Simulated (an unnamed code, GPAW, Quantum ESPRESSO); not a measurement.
# The (001) face of hcp Mg (6-atom slab): surface electronic structure, part 5 of 9

How far below the vacuum do the levels of the (001) face of hcp Mg (6-atom slab) lie, and where along the normal do they sit?

From the literature, measured:
- Work function, clean Mg(0001) work function: 3.84 eV (clean Mg surface, quoted literature value; literature value quoted for comparison; surface orientation of the measured sample not stated explicitly). Quoted in “O adsorption and incipient oxidation of the Mg(0001) surface”, 2003, arxiv:cond-mat/0307038.
- Relaxation, expansion of first interlayer distance relative to bulk spacing: 1.7 % (clean Mg(0001), quoted literature value; literature value quoted for comparison; temperature not stated). Quoted in “O adsorption and incipient oxidation of the Mg(0001) surface”, 2003, arxiv:cond-mat/0307038.

unnamed code, Quantum ESPRESSO 7.5 and GPAW 26.7.0; DFT, PBE, plane-wave PAW, default files, scalar-relativistic (the session's first sound run).

So far, work function, upper face (eV): step 3 (relaxation, PBE) 3.71; step 4 (layer-resolved bands, DOS and potential, PBE) 3.72; step 5 (with PBEsol) 3.76; step 7 (Quantum ESPRESSO: planar potential) 3.71.

## (8) Projected DOS and spectra

Level of this step: DFT, PBE, plane waves, ultrasoft GBRV pseudopotentials, scalar-relativistic (Quantum ESPRESSO).

projwfc.x splits the states by atom and shell, which the spectra need, since each shell has its own cross section.

File projwfc.in:

```
&projwfc
  prefix = 'pes'
  outdir = './tmp'
  filpdos = 'pes'
  ngauss = 0
  degauss = 0.01102
  DeltaE = 0.05
  Emin = -28.25
  Emax = 13.75
/
```

On the command line:

```
$ OMP_NUM_THREADS=1 mpirun -n 4 projwfc.x -in projwfc.in > projwfc.out
```

Output:

```text
[banner, memory and clock lines left out]
Program PROJWFC v.7.5 starts

          URL

     ./tmp/pes.save/

     IMPORTANT: XC functional enforced from input :
     Exchange-correlation= PBE
                           (   1   4   3   4   0   0   0)
     Any further DFT definition will be discarded
     Please, verify this is what you really want

     negative rho (up, down):  1.222E-05 0.000E+00

     Gaussian broadening (read from input): ngauss,degauss=   0    0.011020

     Calling projwave ....
     one sub-group per band group will be used

     linear algebra parallelized on   4 procs

  Problem Sizes
  natomwfc =           30
  nx       =           15
  nbnd     =           39
  nkstot   =           19
  npwx     =         1762
  nkb      =          114

     Atomic states used for projection
     (read from pseudopotential files):

     state #   1: atom   1 (Mg ), wfc  1 (l=0 m= 1)
     state #   2: atom   1 (Mg ), wfc  2 (l=1 m= 1)
     state #   3: atom   1 (Mg ), wfc  2 (l=1 m= 2)
     state #   4: atom   1 (Mg ), wfc  2 (l=1 m= 3)
     state #   5: atom   1 (Mg ), wfc  3 (l=0 m= 1)
     state #   6: atom   2 (Mg ), wfc  1 (l=0 m= 1)
     state #   7: atom   2 (Mg ), wfc  2 (l=1 m= 1)
     state #   8: atom   2 (Mg ), wfc  2 (l=1 m= 2)
     state #   9: atom   2 (Mg ), wfc  2 (l=1 m= 3)
     state #  10: atom   2 (Mg ), wfc  3 (l=0 m= 1)
     state #  11: atom   3 (Mg ), wfc  1 (l=0 m= 1)
     state #  12: atom   3 (Mg ), wfc  2 (l=1 m= 1)
     state #  13: atom   3 (Mg ), wfc  2 (l=1 m= 2)
     state #  14: atom   3 (Mg ), wfc  2 (l=1 m= 3)
     state #  15: atom   3 (Mg ), wfc  3 (l=0 m= 1)
     state #  16: atom   4 (Mg ), wfc  1 (l=0 m= 1)
[...]
state #  23: atom   5 (Mg ), wfc  2 (l=1 m= 2)
     state #  24: atom   5 (Mg ), wfc  2 (l=1 m= 3)
     state #  25: atom   5 (Mg ), wfc  3 (l=0 m= 1)
     state #  26: atom   6 (Mg ), wfc  1 (l=0 m= 1)
     state #  27: atom   6 (Mg ), wfc  2 (l=1 m= 1)
     state #  28: atom   6 (Mg ), wfc  2 (l=1 m= 2)
     state #  29: atom   6 (Mg ), wfc  2 (l=1 m= 3)
     state #  30: atom   6 (Mg ), wfc  3 (l=0 m= 1)

 k =   0.0000000000  0.0000000000  0.0000000000
==== e(   1) =   -74.45030 eV ====
     psi = 0.497*[#   1]+0.497*[#  26]+0.002*[#   5]+0.002*[#  30]
    |psi|^2 = 1.000
==== e(   2) =   -74.45030 eV ====
     psi = 0.497*[#   1]+0.497*[#  26]+0.002*[#   5]+0.002*[#  30]
    |psi|^2 = 1.000
==== e(   3) =   -74.22922 eV ====
     psi = 0.488*[#  11]+0.488*[#  16]+0.007*[#   6]+0.007*[#  21]+0.005*[#  15]
          +0.005*[#  20]
    |psi|^2 = 1.000
==== e(   4) =   -74.22786 eV ====
     psi = 0.487*[#  11]+0.487*[#  16]+0.011*[#   6]+0.011*[#  21]+0.001*[#  10]
          +0.001*[#  25]
    |psi|^2 = 1.000
==== e(   5) =   -74.22272 eV ====
     psi = 0.490*[#   6]+0.490*[#  21]+0.008*[#  11]+0.008*[#  16]+0.002*[#  10]
          +0.002*[#  25]
    |psi|^2 = 1.000
==== e(   6) =   -74.22270 eV ====
     psi = 0.486*[#   6]+0.486*[#  21]+0.012*[#  11]+0.012*[#  16]+0.001*[#  10]
          +0.001*[#  25]
    |psi|^2 = 1.000
==== e(   7) =   -41.24269 eV ====
     psi = 0.499*[#   2]+0.499*[#  27]
    |psi|^2 = 1.000
==== e(   8) =   -41.24269 eV ====
     psi = 0.499*[#   2]+0.499*[#  27]
    |psi|^2 = 1.000
==== e(   9) =   -41.19462 eV ====
     psi = 0.250*[#   3]+0.250*[#   4]+0.250*[#  28]+0.250*[#  29]
    |psi|^2 = 1.000
==== e(  10) =   -41.19462 eV ====
     psi = 0.250*[#   3]+0.250*[#   4]+0.250*[#  28]+0.250*[#  29]
    |psi|^2 = 1.000
==== e(  11) =   -41.19462 eV ====
     psi = 0.250*[#   3]+0.250*[#   4]+0.250*[#  28]+0.250*[#  29]
    |psi|^2 = 1.000
==== e(  12) =   -41.19462 eV ====
     psi = 0.250*[#   3]+0.250*[#   4]+0.250*[#  28]+0.250*[#  29]
    |psi|^2 = 1.000
==== e(  13) =   -41.01110 eV ====
     psi = 0.369*[#  12]+0.369*[#  17]+0.130*[#   7]+0.130*[#  22]
    |psi|^2 = 1.000
==== e(  14) =   -41.00285 eV ====
     psi = 0.337*[#   7]+0.337*[#  22]+0.162*[#  12]+0.162*[#  17]
    |psi|^2 = 1.000
==== e(  15) =   -40.99208 eV ====
     psi = 0.369*[#   7]+0.369*[#  22]+0.130*[#  12]+0.130*[#  17]
    |psi|^2 = 1.000
==== e(  16) =   -40.98829 eV ====
     psi = 0.245*[#  13]+0.245*[#  14]+0.245*[#  18]+0.245*[#  19]+0.005*[#   8]
          +0.005*[#   9]+0.005*[#  23]+0.005*[#  24]
    |psi|^2 = 1.000
[...]
psi = 0.245*[#  13]+0.245*[#  14]+0.245*[#  18]+0.245*[#  19]+0.005*[#   8]
          +0.005*[#   9]+0.005*[#  23]+0.005*[#  24]
[...]
psi = 0.241*[#  13]+0.241*[#  14]+0.241*[#  18]+0.241*[#  19]+0.009*[#   8]
          +0.009*[#   9]+0.009*[#  23]+0.009*[#  24]
[...]
psi = 0.241*[#  13]+0.241*[#  14]+0.241*[#  18]+0.241*[#  19]+0.009*[#   8]
          +0.009*[#   9]+0.009*[#  23]+0.009*[#  24]
[...]
psi = 0.338*[#  12]+0.338*[#  17]+0.162*[#   7]+0.162*[#  22]
[...]
psi = 0.245*[#   8]+0.245*[#   9]+0.245*[#  23]+0.245*[#  24]+0.005*[#  13]
          +0.005*[#  14]+0.005*[#  18]+0.005*[#  19]
[...]
psi = 0.245*[#   8]+0.245*[#   9]+0.245*[#  23]+0.245*[#  24]+0.005*[#  13]
          +0.005*[#  14]+0.005*[#  18]+0.005*[#  19]
[...]
psi = 0.241*[#   8]+0.241*[#   9]+0.241*[#  23]+0.241*[#  24]+0.009*[#  13]
          +0.009*[#  14]+0.009*[#  18]+0.009*[#  19]
[...]
psi = 0.241*[#   8]+0.241*[#   9]+0.241*[#  23]+0.241*[#  24]+0.009*[#  13]
          +0.009*[#  14]+0.009*[#  18]+0.009*[#  19]
[...]
psi = 0.286*[#  15]+0.286*[#  20]+0.171*[#  10]+0.171*[#  25]+0.036*[#   5]
          +0.036*[#  30]+0.004*[#  11]+0.004*[#  16]+0.002*[#   6]+0.002*[#  21]

[...]
psi = 0.301*[#  10]+0.301*[#  25]+0.126*[#   5]+0.126*[#  30]+0.065*[#  15]
          +0.065*[#  20]+0.003*[#   6]+0.003*[#  21]+0.002*[#   1]+0.002*[#  26]

[...]
psi = 0.228*[#   5]+0.228*[#  30]+0.167*[#  15]+0.167*[#  20]+0.094*[#  10]
          +0.094*[#  25]+0.002*[#   1]+0.002*[#  26]
[...]
psi = 0.269*[#   5]+0.269*[#  30]+0.196*[#  15]+0.196*[#  20]+0.018*[#  10]
          +0.018*[#  25]
[...]
+0.038*[#  20]
[...]
+0.101*[#  30]
[...]
psi = 0.018*[#   5]+0.018*[#  30]+0.005*[#  10]+0.005*[#  25]
[...]
psi = 0.041*[#  15]+0.041*[#  20]+0.019*[#  10]+0.019*[#  25]
[...]
psi = 0.007*[#  10]+0.007*[#  25]+0.002*[#  15]+0.002*[#  20]
[...]
psi = 0.003*[#  15]+0.003*[#  20]
[...]
psi = 0.002*[#  10]+0.002*[#  25]
[...]
+0.066*[#  20]+0.003*[#   6]+0.003*[#  21]+0.001*[#   1]+0.001*[#  26]

[...]
+0.018*[#  25]
[...]
+0.038*[#  20]
[...]
+0.100*[#  30]
[...]
psi = 0.003*[#  15]+0.003*[#  20]
[...]
psi = 0.002*[#  10]+0.002*[#  25]
[...]
k =   0.0000000000  0.1924500898  0.0000000000
[...]
+0.003*[#  20]
[...]
psi = 0.499*[#   2]+0.499*[#  27]
[...]
psi = 0.499*[#   2]+0.499*[#  27]
[...]
+0.113*[#  19]+0.052*[#  12]+0.052*[#  17]+0.005*[#   8]+0.005*[#   9]
          +0.005*[#  23]+0.005*[#  24]
[...]
+0.037*[#  22]+0.016*[#  12]+0.016*[#  17]+0.009*[#   8]+0.009*[#   9]
          +0.009*[#  23]+0.009*[#  24]
[...]
+0.135*[#  19]+0.066*[#  12]+0.066*[#  17]+0.001*[#   8]+0.001*[#   9]
          +0.001*[#  23]+0.001*[#  24]
[...]
+0.074*[#   9]+0.074*[#  23]+0.074*[#  24]+0.003*[#  13]+0.003*[#  14]
          +0.003*[#  18]+0.003*[#  19]
[...]
+0.007*[#  17]+0.004*[#  13]+0.004*[#  14]+0.004*[#  18]+0.004*[#  19]
          +0.001*[#   7]+0.001*[#  22]
[...]
+0.128*[#  17]+0.032*[#   7]+0.032*[#  22]+0.005*[#  13]+0.005*[#  14]
          +0.005*[#  18]+0.005*[#  19]
[...]
+0.036*[#  30]+0.003*[#  11]+0.003*[#  16]+0.002*[#   6]+0.002*[#  21]

[...]
+0.066*[#  20]+0.002*[#   6]+0.002*[#  21]+0.001*[#   1]+0.001*[#  26]

[...]
+0.018*[#  25]
[...]
psi = 0.003*[#  15]+0.003*[#  20]
[...]
psi = 0.001*[#  10]+0.001*[#  25]
[...]
k =   0.0000000000  0.2886751346  0.0000000000
[...]
psi = 0.499*[#   1]+0.499*[#  26]
[...]
psi = 0.499*[#   1]+0.499*[#  26]
[...]
psi = 0.500*[#   2]+0.500*[#  27]
[...]
psi = 0.500*[#   2]+0.500*[#  27]
[...]
+0.005*[#  18]+0.005*[#  19]
[...]
+0.005*[#  23]+0.005*[#  24]
[...]
+0.033*[#  23]+0.033*[#  24]
[...]
+0.012*[#  18]+0.012*[#  19]
[...]
+0.024*[#  12]+0.024*[#  17]
[...]
+0.015*[#  18]+0.015*[#  19]
[...]
k =   0.0000000000  0.3849001795  0.0000000000
[...]
k =   0.0000000000  0.4811252244  0.0000000000
[...]
k =   0.0000000000 -0.5773502693  0.0000000000
[...]
k =   0.0833333333  0.1443375673  0.0000000000
[...]
+0.005*[#  14]+0.005*[#  18]+0.005*[#  19]
[...]
+0.094*[#  25]+0.001*[#   1]+0.001*[#  26]
[...]
k =   0.0833333333  0.2405626122  0.0000000000
[...]
+0.006*[#  14]+0.006*[#  18]+0.006*[#  19]
[...]
+0.066*[#  20]+0.001*[#   6]+0.001*[#  21]
[...]
k =   0.0833333333  0.3367876571  0.0000000000
[...]
k =   0.0833333333  0.4330127019  0.0000000000
[...]
+0.053*[#  22]+0.039*[#  12]+0.039*[#  17]
[...]
k =   0.0833333333  0.5292377468  0.0000000000
[...]
+0.037*[#  22]+0.029*[#  12]+0.029*[#  17]
[...]
k =   0.1666666667  0.2886751346  0.0000000000
[...]
k =   0.1666666667  0.3849001795  0.0000000000
[...]
k =   0.1666666667  0.4811252244  0.0000000000
[...]
+0.042*[#  22]+0.035*[#  12]+0.035*[#  17]
[...]
k =   0.1666666667  0.5773502693  0.0000000000
[...]
+0.036*[#  22]+0.030*[#  12]+0.030*[#  17]
[...]
k =   0.2500000000  0.4330127019  0.0000000000
[...]
psi = 0.499*[#   1]+0.499*[#  26]
[...]
psi = 0.498*[#   6]+0.498*[#  21]
[...]
psi = 0.500*[#   2]+0.500*[#  27]
[...]
psi = 0.500*[#   2]+0.500*[#  27]
[...]
psi = 0.007*[#   5]+0.007*[#  30]
[...]
k =   0.2500000000  0.5292377468  0.0000000000
[...]
psi = 0.499*[#   1]+0.499*[#  26]+0.001*[#   5]+0.001*[#  30]
[...]
psi = 0.499*[#  11]+0.499*[#  16]
[...]
psi = 0.498*[#  11]+0.498*[#  16]+0.002*[#  15]+0.002*[#  20]
[...]
psi = 0.498*[#   6]+0.498*[#  21]+0.001*[#  10]+0.001*[#  25]
[...]
psi = 0.498*[#   6]+0.498*[#  21]+0.001*[#  10]+0.001*[#  25]
[...]
psi = 0.500*[#   2]+0.500*[#  27]
[...]
psi = 0.500*[#   2]+0.500*[#  27]
[...]
psi = 0.250*[#   3]+0.250*[#   4]+0.250*[#  28]+0.250*[#  29]
[...]
psi = 0.250*[#   3]+0.250*[#   4]+0.250*[#  28]+0.250*[#  29]
[...]
psi = 0.250*[#   3]+0.250*[#   4]+0.250*[#  28]+0.250*[#  29]
[...]
psi = 0.250*[#   3]+0.250*[#   4]+0.250*[#  28]+0.250*[#  29]
[...]
+0.077*[#   9]+0.077*[#  23]+0.077*[#  24]+0.023*[#  12]+0.023*[#  17]
          +0.020*[#   7]+0.020*[#  22]
[...]
+0.096*[#   9]+0.096*[#  23]+0.096*[#  24]+0.080*[#  12]+0.080*[#  17]
          +0.020*[#   7]+0.020*[#  22]
[...]
+0.125*[#  24]+0.086*[#  12]+0.086*[#  17]+0.014*[#  13]+0.014*[#  14]
          +0.014*[#  18]+0.014*[#  19]
[...]
+0.106*[#  17]+0.100*[#   7]+0.100*[#  22]+0.010*[#  13]+0.010*[#  14]
          +0.010*[#  18]+0.010*[#  19]
[...]
+0.043*[#  19]+0.035*[#   8]+0.035*[#   9]+0.035*[#  23]+0.035*[#  24]
          +0.006*[#  12]+0.006*[#  17]
[...]
+0.119*[#  24]+0.047*[#  13]+0.047*[#  14]+0.047*[#  18]+0.047*[#  19]
          +0.014*[#  12]+0.014*[#  17]
[...]
+0.112*[#  24]+0.078*[#   7]+0.078*[#  22]+0.022*[#  13]+0.022*[#  14]
          +0.022*[#  18]+0.022*[#  19]
[...]
+0.132*[#  24]+0.013*[#  13]+0.013*[#  14]+0.013*[#  18]+0.013*[#  19]
          +0.002*[#   7]+0.002*[#  22]
[...]
psi = 0.046*[#  10]+0.046*[#  25]+0.042*[#   5]+0.042*[#  30]+0.007*[#  15]
          +0.007*[#  20]
    |psi|^2 = 0.191
==== e(  33) =     2.84090 eV ====
     psi = 0.035*[#  15]+0.035*[#  20]+0.012*[#  10]+0.012*[#  25]+0.010*[#   5]
          +0.010*[#  30]
    |psi|^2 = 0.113
==== e(  34) =     3.21179 eV ====
     psi = 0.035*[#   5]+0.035*[#  30]+0.030*[#  15]+0.030*[#  20]+0.004*[#  10]
          +0.004*[#  25]
    |psi|^2 = 0.139
==== e(  35) =     3.47165 eV ====
     psi = 0.098*[#  10]+0.098*[#  25]+0.054*[#   5]+0.054*[#  30]+0.021*[#  15]
          +0.021*[#  20]
    |psi|^2 = 0.347
==== e(  36) =     4.22922 eV ====
     psi = 0.134*[#  15]+0.134*[#  20]+0.043*[#   5]+0.043*[#  30]+0.002*[#  10]
          +0.002*[#  25]
    |psi|^2 = 0.358
==== e(  37) =     4.40183 eV ====
     psi = 0.088*[#   5]+0.088*[#  30]+0.077*[#  10]+0.077*[#  25]+0.021*[#  15]
          +0.021*[#  20]
    |psi|^2 = 0.372
==== e(  38) =     4.56031 eV ====
     psi = 0.070*[#  10]+0.070*[#  25]+0.048*[#   5]+0.048*[#  30]+0.021*[#  15]
          +0.021*[#  20]
    |psi|^2 = 0.277
==== e(  39) =     4.96751 eV ====
     psi = 0.075*[#   5]+0.075*[#  30]+0.033*[#  15]+0.033*[#  20]+0.006*[#  10]
          +0.006*[#  25]
    |psi|^2 = 0.228

 k =   0.3333333333  0.5773502693  0.0000000000
==== e(   1) =   -74.44836 eV ====
     psi = 0.499*[#   1]+0.499*[#  26]+0.001*[#
```

This step gave:

| Property | Result |
| --- | --- |
| share of occupied states in no projected shell | 0.28 of the occupied states in the window |
| DOS at the Fermi level | 3.676 states/eV/cell |

The DOS has structure finer than the step of the table below, so its rows give means over 0.25 eV, whole bins alone (the curve runs from -8.57 to 2.43 eV). Peaks (eV: height): total -3.074: 2.6, -1.974: 2.96, -1.574: 2.77, -0.774: 3.17, 0.026: 3.69, 1.026: 3.87, 1.926: 4.36; Mg 3s -5.074: 1.29, -4.674: 1.81, -3.874: 2.11, -3.074: 2.31, -2.074: 2.28, -1.574: 1.77, -1.174: 1.70; Mg 3p* -0.774: 2.01, -0.074: 2.55, 1.126: 2.85, 1.926: 3.47.

* holds the states left over by the projection beside any projected weight of its own. Table of DOS by E, zero at the Fermi level; means over each step; values in states/eV/cell:

| E (eV) | total | Mg 3s | Mg 3p* |
| --- | --- | --- | --- |
| -7.25 | 3.9e-5 | 3.9e-5 | 0 |
| -7.00 | 0.00844 | 0.00843 | 9.4e-6 |
| -6.75 | 0.173 | 0.173 | 3.9e-4 |
| -6.50 | 0.365 | 0.364 | 9.0e-4 |
| -6.25 | 0.696 | 0.693 | 0.00268 |
| -6.00 | 0.650 | 0.646 | 0.00461 |
| -5.75 | 0.989 | 0.981 | 0.00804 |
| -5.50 | 0.998 | 0.987 | 0.0117 |
| -5.25 | 1.15 | 1.14 | 0.0190 |
| -5.00 | 1.15 | 1.13 | 0.0211 |
| -4.75 | 1.50 | 1.46 | 0.0390 |
| -4.50 | 1.45 | 1.40 | 0.0486 |
| -4.25 | 1.30 | 1.25 | 0.0569 |
| -4.00 | 1.90 | 1.80 | 0.101 |
| -3.75 | 1.72 | 1.61 | 0.109 |
| -3.50 | 1.48 | 1.36 | 0.122 |
| -3.25 | 1.92 | 1.73 | 0.190 |
| -3.00 | 2.27 | 2.00 | 0.269 |
| -2.75 | 2.04 | 1.74 | 0.303 |
| -2.50 | 1.64 | 1.35 | 0.292 |
| -2.25 | 2.16 | 1.71 | 0.457 |
| -2.00 | 2.76 | 2.12 | 0.639 |
| -1.75 | 2.06 | 1.42 | 0.645 |
| -1.50 | 2.47 | 1.61 | 0.860 |
| -1.25 | 2.72 | 1.57 | 1.15 |
| -1.00 | 2.79 | 1.23 | 1.56 |
| -0.75 | 2.93 | 1.08 | 1.85 |
| -0.50 | 2.08 | 0.684 | 1.40 |
| -0.25 | 2.88 | 0.763 | 2.12 |
| 0.00 | 3.41 | 1.07 | 2.35 |
| 0.25 | 2.26 | 0.834 | 1.43 |
| 0.50 | 2.25 | 0.755 | 1.49 |
| 0.75 | 2.69 | 0.803 | 1.88 |
| 1.00 | 3.61 | 0.989 | 2.62 |
| 1.25 | 3.24 | 0.668 | 2.57 |
| 1.50 | 3.21 | 0.592 | 2.61 |
| 1.75 | 3.53 | 0.800 | 2.73 |
| 2.00 | 3.56 | 0.614 | 2.95 |
| 2.25 | 2.56 | 0.243 | 2.32 |

(Part 5 of 9 ends here.)

[Logs are printed without paths, hosts, clocks, repeated set-up lines and the standing remarks that a program may print on its own settings, such as how far it seeks lower states.]

[Hosts, paths, dates, database ids (printed as entryN), source tags and the programs' standing remarks are cut or masked in the printed files.]

[Maps of the electrostatic potential energy from the unnamed code leave out the sawtooth potential of an applied field or a dipole correction, so their vacuum need not be flat; work functions include it.]
